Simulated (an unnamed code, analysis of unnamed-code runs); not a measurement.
# Capture and optical transitions at V_O in MgO (Fm-3m) (+1/0)

Aim: the energy curves of two charge states of V_O in MgO (Fm-3m) along the line between their structures, and what follows for transitions and capture. Model: a cell of 54 host atoms with 1 O taken out, both states relaxed beforehand.

Main program and level: unnamed code; plane-wave PAW DFT, PBEsol; two charge states of a defect supercell on the line between their minima, with what follows for optical transitions and capture.

Most raw output is cut from this account.

## (1) Starting point

The cell holds 53 atoms: 27 Mg and 26 O. Cell: a = 8.941 Å, b = 8.941 Å, c = 8.941 Å, α = 60.0°, β = 60.0°, γ = 60.0°. It derives from MgO (space group Fm-3m). Nearest the centre at fractional (0.500, 0.500, 0.500): Mg46 at 2.13 Å, Mg34 at 2.13 Å, Mg28 at 2.13 Å, Mg50 at 2.13 Å, Mg44 at 2.13 Å, Mg32 at 2.13 Å, O29 at 2.98 Å, O45 at 2.98 Å.

Screening for the image-charge correction: ε∞ = 3.24, ε0 = 10.37, from a response run on this crystal (DFPT, PBEsol) at that run's own cell.

The cell's shortest repeat is 8.9 Å.

Found beforehand by place-levels on the two relaxed states: the level (+1/0) lies 2.58 eV above the valence top of a gap of 4.62 eV (PBEsol). Its points were sampled on a finer mesh than the zone-centre runs below, since the zone centre alone misses the host's energy in this cell.

## (2) Charge 0 at its own minimum

This point is the zero of the line: the relaxed structure of the state that holds the electron.

cc1.q0.l0/input.yaml

```yaml
crystal:
  lattice:
    - [0.0, 6.32229854, 6.32229854]
    - [6.32229854, 0.0, 6.32229854]
    - [6.32229854, 6.32229854, 0.0]
  atoms:
    - { symbol: Mg, position: [-0.00013980516, 0.00013959425, -0.00016343933] }
    - { symbol: O, position: [0.16643803808, 0.16671753607, 0.16641178086] }
    - { symbol: Mg, position: [-0.00013956838, 0.00013830407, 0.33304211076] }
    - { symbol: O, position: [0.1664368412, 0.16671778093, 0.5001016677] }
    - { symbol: Mg, position: [-0.00013971463, 0.00013914788, 0.66663041592] }
    - { symbol: O, position: [0.16628980309, 0.16656872301, 0.83340725214] }
    - { symbol: Mg, position: [-0.00014162668, 0.33334405127, -0.00016245918] }
    - { symbol: O, position: [0.16644020995, 0.50040442111, 0.16641131905] }
    - { symbol: Mg, position: [-0.00010976245, 0.33346195212, 0.33315882381] }
    - { symbol: O, position: [0.16600634759, 0.50014163868, 0.49983340893] }
    - { symbol: Mg, position: [-0.00014165042, 0.33334732861, 0.66662954013] }
    - { symbol: O, position: [0.16600965868, 0.50013997466, 0.83368412254] }
    - { symbol: Mg, position: [-0.00014003074, 0.66693225917, -0.00016383821] }
    - { symbol: O, position: [0.16629197319, 0.83370939518, 0.16626444418] }
    - { symbol: Mg, position: [-0.00013908535, 0.66693265472, 0.33304264013] }
    - { symbol: O, position: [0.16601273101, 0.83398926128, 0.49983520888] }
    - { symbol: Mg, position: [-0.00017016685, 0.66681498919, 0.66651318154] }
    - { symbol: O, position: [0.16628923652, 0.83370826205, 0.833406445] }
    - { symbol: Mg, position: [0.33306779694, 0.00013962903, -0.00016379953] }
    - { symbol: O, position: [0.50012546916, 0.16671649787, 0.16641555106] }
    - { symbol: Mg, position: [0.33318258233, 0.00016960674, 0.33315955125] }
    - { symbol: O, position: [0.49985940018, 0.16628967864, 0.49983687121] }
    - { symbol: Mg, position: [0.33306413313, 0.00014048163, 0.66663054807] }
    - { symbol: O, position: [0.49986103657, 0.16628852649, 0.83368742677] }
    - { symbol: Mg, position: [0.33318362523, 0.33346235546, -0.00013486851] }
    - { symbol: O, position: [0.49986212798, 0.50013855154, 0.16598652287] }
    - { symbol: Mg, position: [0.33318207396, 0.3334623635, 0.33316198234] }
    - { symbol: Mg, position: [0.33127592713, 0.33155694117, 0.66841936736] }
    - { symbol: O, position: [0.49986132648, 0.50014021667, 0.83368383647] }
    - { symbol: Mg, position: [0.33306716552, 0.66693295584, -0.00016337313] }
    - { symbol: O, position: [0.49986379436, 0.83398801461, 0.16598554448] }
    - { symbol: Mg, position: [0.33127598621, 0.66872279857, 0.33125330347] }
    - { symbol: O, position: [0.49985892022, 0.83399126939, 0.4998347586] }
    - { symbol: Mg, position: [0.33127418281, 0.66872450683, 0.66842149199] }
    - { symbol: O, position: [0.49959508971, 0.8335621514, 0.83325557571] }
    - { symbol: Mg, position: [0.66665406339, 0.00013872643, -0.0001615272] }
    - { symbol: O, position: [0.83342825738, 0.16656727148, 0.16626693894] }
    - { symbol: Mg, position: [0.66665180929, 0.00013923539, 0.33304519434] }
    - { symbol: O, position: [0.8337119471, 0.1662880133, 0.49983499541] }
    - { symbol: Mg, position: [0.66653589149, 0.00010899781, 0.66651455784] }
    - { symbol: O, position: [0.83343194349, 0.16656813815, 0.83340689674] }
    - { symbol: Mg, position: [0.66665239393, 0.33334538661, -0.00016119311] }
    - { symbol: O, position: [0.83371119814, 0.5001382996, 0.16598462264] }
    - { symbol: Mg, position: [0.66844213089, 0.33155714866, 0.33125394393] }
    - { symbol: O, position: [0.83370796626, 0.50013963626, 0.49983360615] }
    - { symbol: Mg, position: [0.66844371618, 0.33155120542, 0.6684239587] }
    - { symbol: O, position: [0.83328106308, 0.49987270935, 0.83325820432] }
    - { symbol: Mg, position: [0.66653661068, 0.66681545062, -0.00019215025] }
    - { symbol: O, position: [0.83343049046, 0.83370812981, 0.16626623227] }
    - { symbol: Mg, position: [0.66844635172, 0.66872581484, 0.33124850237] }
    - { symbol: O, position: [0.83328207487, 0.83355986467, 0.49957040451] }
    - { symbol: Mg, position: [0.66653690644, 0.66681624498, 0.66651266048] }
    - { symbol: O, position: [0.83328405555, 0.83356130552, 0.83325666136] }
  host:
    repeats: [3, 3, 3]
    atoms:
      - { symbol: Mg, position: [0.0, 0.0, 0.0] }
      - { symbol: O, position: [0.5, 0.5, 0.5] }
basis:
  ecutwfc: 420
  xc_grid: 2
hamiltonian:
  xc: pbesol
  pseudopotentials: { kind: paw, paw: { folder: soft_1 }, xc_functional: pbe }
kpoints:
  mp_grid: { grid: [1, 1, 1] }
scf:
  occupations: { method: fermi_dirac, width: 0.01 }
  max_iter: 100
output:
  forces: true
  charged_corrections:
    epsilon: 3.24
    static_epsilon: 10.37
    defect_position: [0.5, 0.5, 0.5]
  eigenvalues: true
checkpoint:
  read: "../q0.relax_smeared.run"
  write: "../cc1.q0.l0.run"
  compress: false
  write_wavefunctions: false
  write_every: 100000
```

Run with:

```bash
> dft run input.yaml --threads 4 --pin off --max-ram 11304MiB --backend cpu --events-out ev --progress --plain --runs-dir out
```

Elapsed: 3.6 s, on 4 threads of Arm Neoverse V1, shared host; peak memory 0.67 GiB; 12 s of CPU time.

## (3) The two energy curves

To see how much energy the lattice takes up, both states are solved on one line of structures that joins their minima and runs past them.

Structures on the straight line R(λ) = R₀ + λ (R₁ − R₀), with the centre of mass held: λ = 0 is the minimum of charge 0, λ = 1 that of charge +1. Each run starts from a saved state.

One of them, charge +1, moment 1, at λ = -0.6:

The input cc1.qp1_M1.lm0.6/input.yaml repeats cc1.q0.l0/input.yaml but for the atoms, which stand at λ = -0.6, and these sections:

```yaml
total_charge: 1
magnetization:
  spin_polarized: true
  initial_magnetization: 1
  spin_locking: { lock_magnetization: hard }
output:
  forces: true
  charged_corrections:
    epsilon: 3.24
    static_epsilon: 10.37
    defect_position: [0.5, 0.5, 0.5]
checkpoint:
  read: "../qp1_M1.relax_smeared.run"
  write: "../cc1.qp1_M1.lm0.6.run"
  compress: false
  write_wavefunctions: false
  write_every: 100000
```

Elapsed: 9.1 s, on 4 threads; peak memory 1 GiB; 34 s of CPU time.

One of them, charge 0, at λ = -0.6:

The input cc1.q0.lm0.6/input.yaml has the atoms of cc1.qp1_M1.lm0.6/input.yaml; these sections differ:

```yaml
checkpoint:
  read: "../q0.relax_smeared.run"
  write: "../cc1.q0.lm0.6.run"
  compress: false
  write_wavefunctions: false
  write_every: 100000
```

Left out against it: total_charge and magnetization.

Run time: 4.3 s. Hardware: 4 threads; peak memory 0.68 GiB; 15 s of CPU time.

Energies over each state's lowest point (eV):

| λ | Q (amu½ Å) | charge +1, moment 1 | charge 0 |
| --- | --- | --- | --- |
| -0.6 | -0.643 | 1.2279 | 0.1599 |
| -0.3 | -0.322 | 0.8093 | 0.0395 |
| 0 | 0.000 | 0.4781 | 0.0000 |
| 0.33 | 0.354 | 0.2141 | 0.0463 |
| 0.67 | 0.718 | 0.0518 | 0.1874 |
| 1 | 1.072 | 0.0000 | 0.4099 |
| 1.3 | 1.394 | 0.0427 | 0.6810 |
| 1.6 | 1.716 | 0.1701 | 1.0137 |

The 16 points took 1.7 min together, 5.7 s each at the median.

On a common scale the upper curve is charge +1 with an electron at the conduction bottom, so its minimum is set 2.04 eV (gap less level) over that of charge 0.

## (4) The curves put together

Each curve is fitted by a parabola E = ½ Ω² Q² through its own minimum; ħΩ is the phonon energy of the one effective mode and S = relaxation energy / ħΩ its Huang–Rhys factor.

ΔQ = 1.072 amu½ Å, ΔR = 0.227 Å, so the mode's mass is 22.4 amu.

| state | ħΩ (meV) | relaxation energy (eV) | S | largest miss of the parabola (meV) |
| --- | --- | --- | --- | --- |
| charge +1, moment 1 | 59.0 | 0.478 | 8.10 | 2.4 |
| charge 0 | 53.9 | 0.410 | 7.60 | 15.8 |

Move from the lower to the upper state's minimum by atom:

| atom | x (Å) | y (Å) | z (Å) | size |
| --- | --- | --- | --- | --- |
| Mg28 | 0.0000 | 0.0000 | -0.0810 | 0.0810 |
| Mg44 | -0.0810 | 0.0000 | 0.0000 | 0.0810 |
| Mg32 | 0.0000 | -0.0810 | 0.0000 | 0.0810 |
| Mg34 | 0.0810 | 0.0000 | 0.0000 | 0.0810 |
| Mg46 | 0.0000 | 0.0810 | 0.0000 | 0.0810 |
| Mg50 | 0.0000 | 0.0000 | 0.0810 | 0.0810 |
| O12 | -0.0220 | 0.0000 | 0.0210 | 0.0304 |
| O39 | 0.0220 | -0.0210 | 0.0000 | 0.0304 |
| O33 | -0.0210 | 0.0000 | -0.0210 | 0.0297 |
| O24 | 0.0000 | -0.0210 | 0.0210 | 0.0297 |
| O10 | 0.0000 | 0.0210 | 0.0210 | 0.0297 |
| O31 | 0.0000 | 0.0210 | -0.0210 | 0.0297 |

## (5) Vertical changes of charge, corrected

In an optical transition the ions can't follow, so only the electrons screen the change of charge; place-levels corrects the end points with that in mind.

cc1.vertical.yaml

```yaml
host:
  run: host.relax.run
states: [q0.relax_smeared.run, qp1_M1.relax_smeared.run, qp2.relax_smeared.run]
chemical_potentials:
  O:
    energy: -558.291301
    dataset: <sha256 of the dataset>
vertical:
  - { from: cc1.qp1_M1.l1.run, to: cc1.q0.l1.run, alignment: { sites: { defect_position: [0.5, 0.5, 0.5] } } }
  - { from: cc1.q0.l0.run, to: cc1.qp1_M1.l0.run, alignment: { sites: { defect_position: [0.5, 0.5, 0.5] } } }
epsilon: 3.24
static_epsilon: 10.37
geometry_from:
  cc1.qp1_M1.l1.run: qp1_M1.relax_smeared.run
  cc1.q0.l0.run: q0.relax_smeared.run
```

Run with:

```bash
> dft place-levels cc1.vertical.yaml -- --threads 4 --pin off --max-ram 11304MiB
```

Run time: 0.25 s. Hardware: 4 threads.

These are zone-centre runs, so they carry the sampling error that the finer mesh removed from the level.

Vertical changes of charge, corrected (eV). The first two columns give the cost with the electron taken from or given to that edge; the vertical level is the first column, with its sign turned where an electron leaves. One-particle levels count from the valence top, with their correction in brackets; a star marks one that the program finds not clear of the host's bands.

| charges | cost, electron at the valence top | cost, electron at the conduction bottom | correction | one-particle level, first charge | second charge |
| --- | --- | --- | --- | --- | --- |
| +1 to 0 | 2.96 | -1.61 | 0.39 | 2.33 (-0.33) | 3.76 (+1.11) |
| 0 to +1 | -1.07 | 3.51 | 0.61 | 2.02 (+0.13) | 0.32 (-1.36) |

## (6) Orbitals for the electron–phonon coupling

The coupling needs overlaps of orbitals at neighbouring structures, which the program takes from norm-conserving runs with a tight threshold. They are made at the minimum of charge 0, the less charged state, and at four steps along the line, two short and two twice as long. The cutoff is set under the files' recommended 1143 eV to save time; its effect on the coupling is not tested here.

The input cc1.nc0/input.yaml has the atoms of cc1.q0.l0/input.yaml; these sections differ:

```yaml
crystal:
  symmetry: { detect: false }
basis:
  xc_grid: 2
  ecutwfc: 820
hamiltonian:
  xc: pbesol
  pseudopotentials: { kind: nc }
scf:
  occupations: { method: fermi_dirac, width: 0.01 }
  max_iter: 120
  lower_state_search: "off"
  n_extra_bands: 74
  convergence: { dr2_threshold: "1.0e-12 eV" }
output:
  orbitals: { bands: [v30, c30], seedname: "../cc1.nc0" }
  eigenstates: { localisation: true }
checkpoint:
  write: "../cc1.nc0.run"
  compress: false
  write_wavefunctions: true
  write_every: 100000
```

Left out against it: crystal.host.

Run with:

```bash
> dft run input.yaml --threads 4 --pin off --max-ram 11304MiB --backend cpu --events-out ev --progress --plain --runs-dir out
```

Wall time 15 s (4 threads); peak memory 1.4 GiB; 57 s of CPU time.

Levels next to the filling edge (bands from 0):

| spin | band | energy (eV) | occupation | spread over (atoms) |
| --- | --- | --- | --- | --- |
| both | 207 | 7.355 | 2.00 | 15.3 |
| both | 208 | 7.355 | 2.00 | 15.3 |
| both | 209 | 7.781 | 2.00 | 27.5 |
| both | 210 | 7.781 | 2.00 | 27.7 |
| both | 211 | 7.781 | 2.00 | 27.6 |
| both | 212 | 9.895 | 2.00 | 13.0 |
| both | 213 | 12.951 | 0.00 | 51.6 |
| both | 214 | 14.644 | 0.00 | 19.1 |
| both | 215 | 14.644 | 0.00 | 19.5 |
| both | 216 | 14.644 | 0.00 | 16.8 |
| both | 217 | 15.369 | 0.00 | 36.2 |

The displaced runs:

| Q (amu½ Å) | outcome | energy less the first (meV) | time |
| --- | --- | --- | --- |
| -0.3179 | converged | 40.24 | 13 s |
| -0.1590 | converged | 10.33 | 13 s |
| 0.1590 | converged | 8.86 | 15 s |
| 0.3179 | converged | 36.47 | 15 s |

## (7) The coupling

The slope of the matrix element between the defect level and the band-edge states, along the line, is the coupling that drives capture.

cc1.yaml

```yaml
reference: cc1.nc0.orbitals
displaced: [cc1.nc1.orbitals, cc1.nc2.orbitals, cc1.nc3.orbitals, cc1.nc4.orbitals]
states: [v8, c8]
```

Run with:

```bash
> dft overlap-orbitals cc1.yaml
```

Wall time 0.12 s (4 threads).

W = d⟨defect|H|band⟩/dQ in eV amu⁻½ Å⁻¹, root mean square over the states named: the first spread-out states under and over the defect level, with partners within 0.06 eV, five at most; they need not be the host's band edges:

| carrier | spin | defect level | edge states | \|W\| | \|W\| with the projectors' correction | fit error | slope of the defect level (same unit) |
| --- | --- | --- | --- | --- | --- | --- | --- |
| hole | both | v1 | v2 v3 v4 | 1.1e-5 | 1.2e-5 | 1.4e-8 | 0.807 |
| electron | both | v1 | c1 | 0.283 | 0.285 | 5.3e-4 | 0.807 |

The largest couplings of the defect level to single states of the window: c1 (+3.06 eV) 0.29, c2 (+4.75 eV) 7.5e-5, c4 (+4.75 eV) 4.6e-5, c3 (+4.75 eV) 2.6e-5, v2 (-2.11 eV) 1.8e-5.

(Continued in part 2 of 2.)

[Logs are printed without paths, hosts, clocks, repeated set-up lines and the standing remarks that a program may print on its own settings, such as how far it seeks lower states.]

[Hosts, paths, dates, database ids (printed as entryN), source tags and the programs' standing remarks are cut or masked in the printed files.]

[For some hosts the program warned that the k-mesh of the response run may be too coarse for force constants and the static dielectric constant; such warnings are not shown here.]
